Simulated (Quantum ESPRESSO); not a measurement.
**How volume moves the moments of MnGe**

Aim: follow moments and order energies of MnGe with volume.

Main program and level: Quantum ESPRESSO 7.5; PBE; plane waves with GBRV 1.5 PBE potentials, no spin-orbit coupling.

This is a report of a sequence of runs, with most program output left out.

### 1. Starting point

It takes space group P2_13 (No. 198, cubic). The conventional cell has a = 4.725 Å, b = 4.725 Å, c = 4.725 Å, α = 90.00°, β = 90.00°, γ = 90.00°. Nearest to Mn lie 7 Ge at 2.41 to 2.65 Å. Ge has 7 Mn at 2.41 to 2.65 Å nearest. Farther neighbours are not listed.

Coordinates:

```cif
data_structure
_symmetry_space_group_name_H-M 'P2_13'
_symmetry_Int_Tables_number 198
_cell_length_a 4.7250
_cell_length_b 4.7250
_cell_length_c 4.7250
_cell_angle_alpha 90.000
_cell_angle_beta 90.000
_cell_angle_gamma 90.000
_cell_volume 105.49
loop_
_atom_site_label
_atom_site_type_symbol
_atom_site_symmetry_multiplicity
_atom_site_Wyckoff_symbol
_atom_site_fract_x
_atom_site_fract_y
_atom_site_fract_z
_atom_site_occupancy
Mn1 Mn 4 a 0.63711 0.13711 0.36289 1
Ge1 Ge 4 a 0.34236 0.84236 0.65764 1
```

The cell comes from Materials Project 2023-11-01, a database of computed structures, and need not be the stable phase.

### 2. Volume 0.92, ferro ++++

All lengths scale alike; the factor is that of the volume. Atoms keep their fractional places. Seeded atoms are those given a starting moment.

pw.in reads:

```
&CONTROL
  calculation = 'scf'
  prefix = 'pwscf'
  outdir = './tmp'
  pseudo_dir = './pseudo'
  disk_io = 'nowf'
  tprnfor = .true.
  tstress = .true.
/
&SYSTEM
  ibrav = 0
  nat = 8
  ntyp = 2
  ecutwfc = 40
  ecutrho = 280
  nbnd = 79
  occupations = 'smearing'
  smearing = 'fd'
  degauss = 0.00367493
  nspin = 2
  starting_magnetization(1) = 0.2333
  starting_magnetization(2) = 0
/
&ELECTRONS
  conv_thr = 1.6d-08
  electron_maxstep = 150
  mixing_beta = 0.3
/
ATOMIC_SPECIES
Mn     54.9380 mn_pbe_v1.5.uspp.F.UPF
Ge     72.6300 ge_pbe_v1.4.uspp.F.UPF
CELL_PARAMETERS angstrom
   4.5954851800    0.0000000000    0.0000000000
   0.0000000000    4.5954851800    0.0000000000
   0.0000000000    0.0000000000    4.5954851800
ATOMIC_POSITIONS crystal
Mn      0.6371118200    0.1371118200    0.3628881800
Mn      0.1371118200    0.3628881800    0.6371118200
Mn      0.3628881800    0.6371118200    0.1371118200
Mn      0.8628881800    0.8628881800    0.8628881800
Ge      0.3423633700    0.8423633700    0.6576366300
Ge      0.8423633700    0.6576366300    0.3423633700
Ge      0.6576366300    0.3423633700    0.8423633700
Ge      0.1576366300    0.1576366300    0.1576366300
K_POINTS automatic
6 6 6 0 0 0
```

Run with:

```sh
> OMP_NUM_THREADS=1 mpirun -n 4 pw.x -nk 4 -in pw.in > pw.out
```

Elapsed: 57 s, on 4 MPI ranks of Intel Xeon 6975P-C (Granite Rapids), shared host; peak memory 0.67 GiB.

Spin moment in the atom's sphere by atom:

```csv
atom,spin moment in the atom's sphere (μB)
Mn1,1.42
Mn2,1.42
Mn3,1.42
Mn4,1.42
Ge5,-0.06
Ge6,-0.06
Ge7,-0.06
Ge8,-0.06
```

Numbers from this step:

* smearing term TS: 0.06168 eV
* pressure: 15.60 GPa
* magnetization: 5.493 μB
* absolute magnetization: 6.466 μB
* final state: ferromagnetic

### 3. Volume 0.92, antiferro ++--

pw.in, as its differences from that of step 2:

```diff
@@ -12,6 +12,6 @@
   nat = 8
-  ntyp = 2
+  ntyp = 3
   ecutwfc = 40
   ecutrho = 280
-  nbnd = 79
+  nbnd = 72
   occupations = 'smearing'
@@ -21,3 +21,4 @@
   starting_magnetization(1) = 0.2333
-  starting_magnetization(2) = 0
+  starting_magnetization(2) = -0.2333
+  starting_magnetization(3) = 0
 /
@@ -29,3 +30,4 @@
 ATOMIC_SPECIES
-Mn     54.9380 mn_pbe_v1.5.uspp.F.UPF
+Mn1    54.9380 mn_pbe_v1.5.uspp.F.UPF
+Mn2    54.9380 mn_pbe_v1.5.uspp.F.UPF
 Ge     72.6300 ge_pbe_v1.4.uspp.F.UPF
@@ -36,6 +38,6 @@
 ATOMIC_POSITIONS crystal
-Mn      0.6371118200    0.1371118200    0.3628881800
-Mn      0.1371118200    0.3628881800    0.6371118200
-Mn      0.3628881800    0.6371118200    0.1371118200
-Mn      0.8628881800    0.8628881800    0.8628881800
+Mn1     0.6371118200    0.1371118200    0.3628881800
+Mn1     0.1371118200    0.3628881800    0.6371118200
+Mn2     0.3628881800    0.6371118200    0.1371118200
+Mn2     0.8628881800    0.8628881800    0.8628881800
 Ge      0.3423633700    0.8423633700    0.6576366300
```

Run time: 2.6 min. Hardware: 4 MPI ranks; peak memory 1 GiB.

Spin moment in the atom's sphere by atom:

```csv
atom,spin moment in the atom's sphere (μB)
Mn1,0.947
Mn2,0.947
Mn3,-0.945
Mn4,-0.945
Ge5,0.001
Ge6,0.001
Ge7,-0.001
Ge8,-0.001
```

Read from the output:

```
smearing term TS       : 0.07325 eV
pressure               : 13.09 GPa
magnetization          : 0 μB
absolute magnetization : 4.249 μB
final state            : antiferromagnetic
```

### 4. Volume 0.92, no spin polarisation

pw.in reads:

```
&CONTROL
  calculation = 'scf'
  prefix = 'pwscf'
  outdir = './tmp'
  pseudo_dir = './pseudo'
  disk_io = 'nowf'
  tprnfor = .true.
  tstress = .true.
/
&SYSTEM
  ibrav = 0
  nat = 8
  ntyp = 2
  ecutwfc = 40
  ecutrho = 280
  nbnd = 72
  occupations = 'smearing'
  smearing = 'fd'
  degauss = 0.00367493
/
&ELECTRONS
  conv_thr = 1.6d-08
  electron_maxstep = 150
  mixing_beta = 0.3
/
ATOMIC_SPECIES
Mn     54.9380 mn_pbe_v1.5.uspp.F.UPF
Ge     72.6300 ge_pbe_v1.4.uspp.F.UPF
CELL_PARAMETERS angstrom
   4.5954851800    0.0000000000    0.0000000000
   0.0000000000    4.5954851800    0.0000000000
   0.0000000000    0.0000000000    4.5954851800
ATOMIC_POSITIONS crystal
Mn      0.6371118200    0.1371118200    0.3628881800
Mn      0.1371118200    0.3628881800    0.6371118200
Mn      0.3628881800    0.6371118200    0.1371118200
Mn      0.8628881800    0.8628881800    0.8628881800
Ge      0.3423633700    0.8423633700    0.6576366300
Ge      0.8423633700    0.6576366300    0.3423633700
Ge      0.6576366300    0.3423633700    0.8423633700
Ge      0.1576366300    0.1576366300    0.1576366300
K_POINTS automatic
6 6 6 0 0 0
```

Run time: 18 s. Hardware: 4 MPI ranks; peak memory 0.48 GiB.

This step gave:

```yaml
smearing_term_ts: 0.08876 eV
pressure: 10.66 GPa
final_state: non-magnetic (no spin polarisation)
```

### 5. Volume 1.08, ferro ++++

pw.in, as its differences from that of step 4:

```diff
@@ -15,3 +15,3 @@
   ecutrho = 280
-  nbnd = 72
+  nbnd = 79
   occupations = 'smearing'
@@ -19,2 +19,5 @@
   degauss = 0.00367493
+  nspin = 2
+  starting_magnetization(1) = 0.2333
+  starting_magnetization(2) = 0
 /
@@ -29,5 +32,5 @@
 CELL_PARAMETERS angstrom
-   4.5954851800    0.0000000000    0.0000000000
-   0.0000000000    4.5954851800    0.0000000000
-   0.0000000000    0.0000000000    4.5954851800
+   4.8477849483    0.0000000000    0.0000000000
+   0.0000000000    4.8477849483    0.0000000000
+   0.0000000000    0.0000000000    4.8477849483
 ATOMIC_POSITIONS crystal
```

Run time: 48 s. Hardware: 4 MPI ranks; peak memory 0.68 GiB; 3.2 min of CPU time.

This step gave:

- smearing term TS: 0.03608 eV
- pressure: -6.983 GPa
- magnetization: 8.37 μB
- absolute magnetization: 10.25 μB
- final state: ferromagnetic
- largest moment: 2.248 μB

### 6. All points

The runs not shown differ from these in the moved quantity alone.

States, by row:

```csv
volume,ferro ++++,antiferro ++--,no spin polarisation
0.92,ferromagnetic,antiferromagnetic,non-magnetic
0.96,ferromagnetic,antiferromagnetic,non-magnetic
1,ferromagnetic,antiferromagnetic,non-magnetic
1.04,ferromagnetic,antiferromagnetic,non-magnetic
1.08,ferromagnetic,antiferromagnetic,non-magnetic
```

Largest site moment against volume:

```
volume (factor)  ferro ++++ (μB)  antiferro ++-- (μB)
         0.9200             1.42                0.947
         0.9600             1.94                 1.36
         1.0000             2.06                 1.77
         1.0400             2.15                 2.07
         1.0800             2.25                 2.31
```

Energy less that of the parallel start against volume; values in meV a seeded atom:

```
volume (factor)  antiferro ++--  no spin polarisation
         0.9200            56.0                  74.3
         0.9600            83.3                   125
         1.0000            99.9                   182
         1.0400             100                   239
         1.0800            88.7                   296
```

Table of energy over the lowest by volume; values in meV an atom:

```csv
volume (factor),ferro ++++,antiferro ++--,no spin polarisation
0.9200,66.4,94.4,104
0.9600,21.6,63.3,84.0
1.0000,0.342,50.3,91.2
1.0400,0,50.2,119
1.0800,16.3,60.7,164
```

### 7. What came out

```yaml
moment_parallel_start: 1.42 to 2.25 μB
states_met_from_these_starts: antiferromagnetic and ferromagnetic
```

In words: The moment of the parallel start goes from 1.42 μB at 0.92 to 2.25 μB at 1.08. One step is far larger than the others, the mark of a change of state, as between low and high spin. The net moment of the cell goes from 5.49 to 8.37 μB. The radius of the spheres follows the nearest distance, so part of the change of the site moments is the spheres'. The largest moment of the start antiferro ++-- lies between 0.947 and 2.31 μB. The start antiferro ++-- lies over the parallel one at every finished point, by 56.0 to 100 meV a seeded atom.

[Logs and program files are shortened in this print: banners, set-up blocks, solver, clock and traceback lines can be left out without a mark of their own.]

[Logs are printed without paths, hosts, clocks, repeated set-up lines and the standing remarks that a program may print on its own settings, such as how far it seeks lower states.]

[Hosts, paths, dates, database ids (printed as entryN), source tags and the programs' standing remarks are cut or masked in the printed files.]

[Where a cell is said to come from a database of computed structures, the database is the Materials Project.]
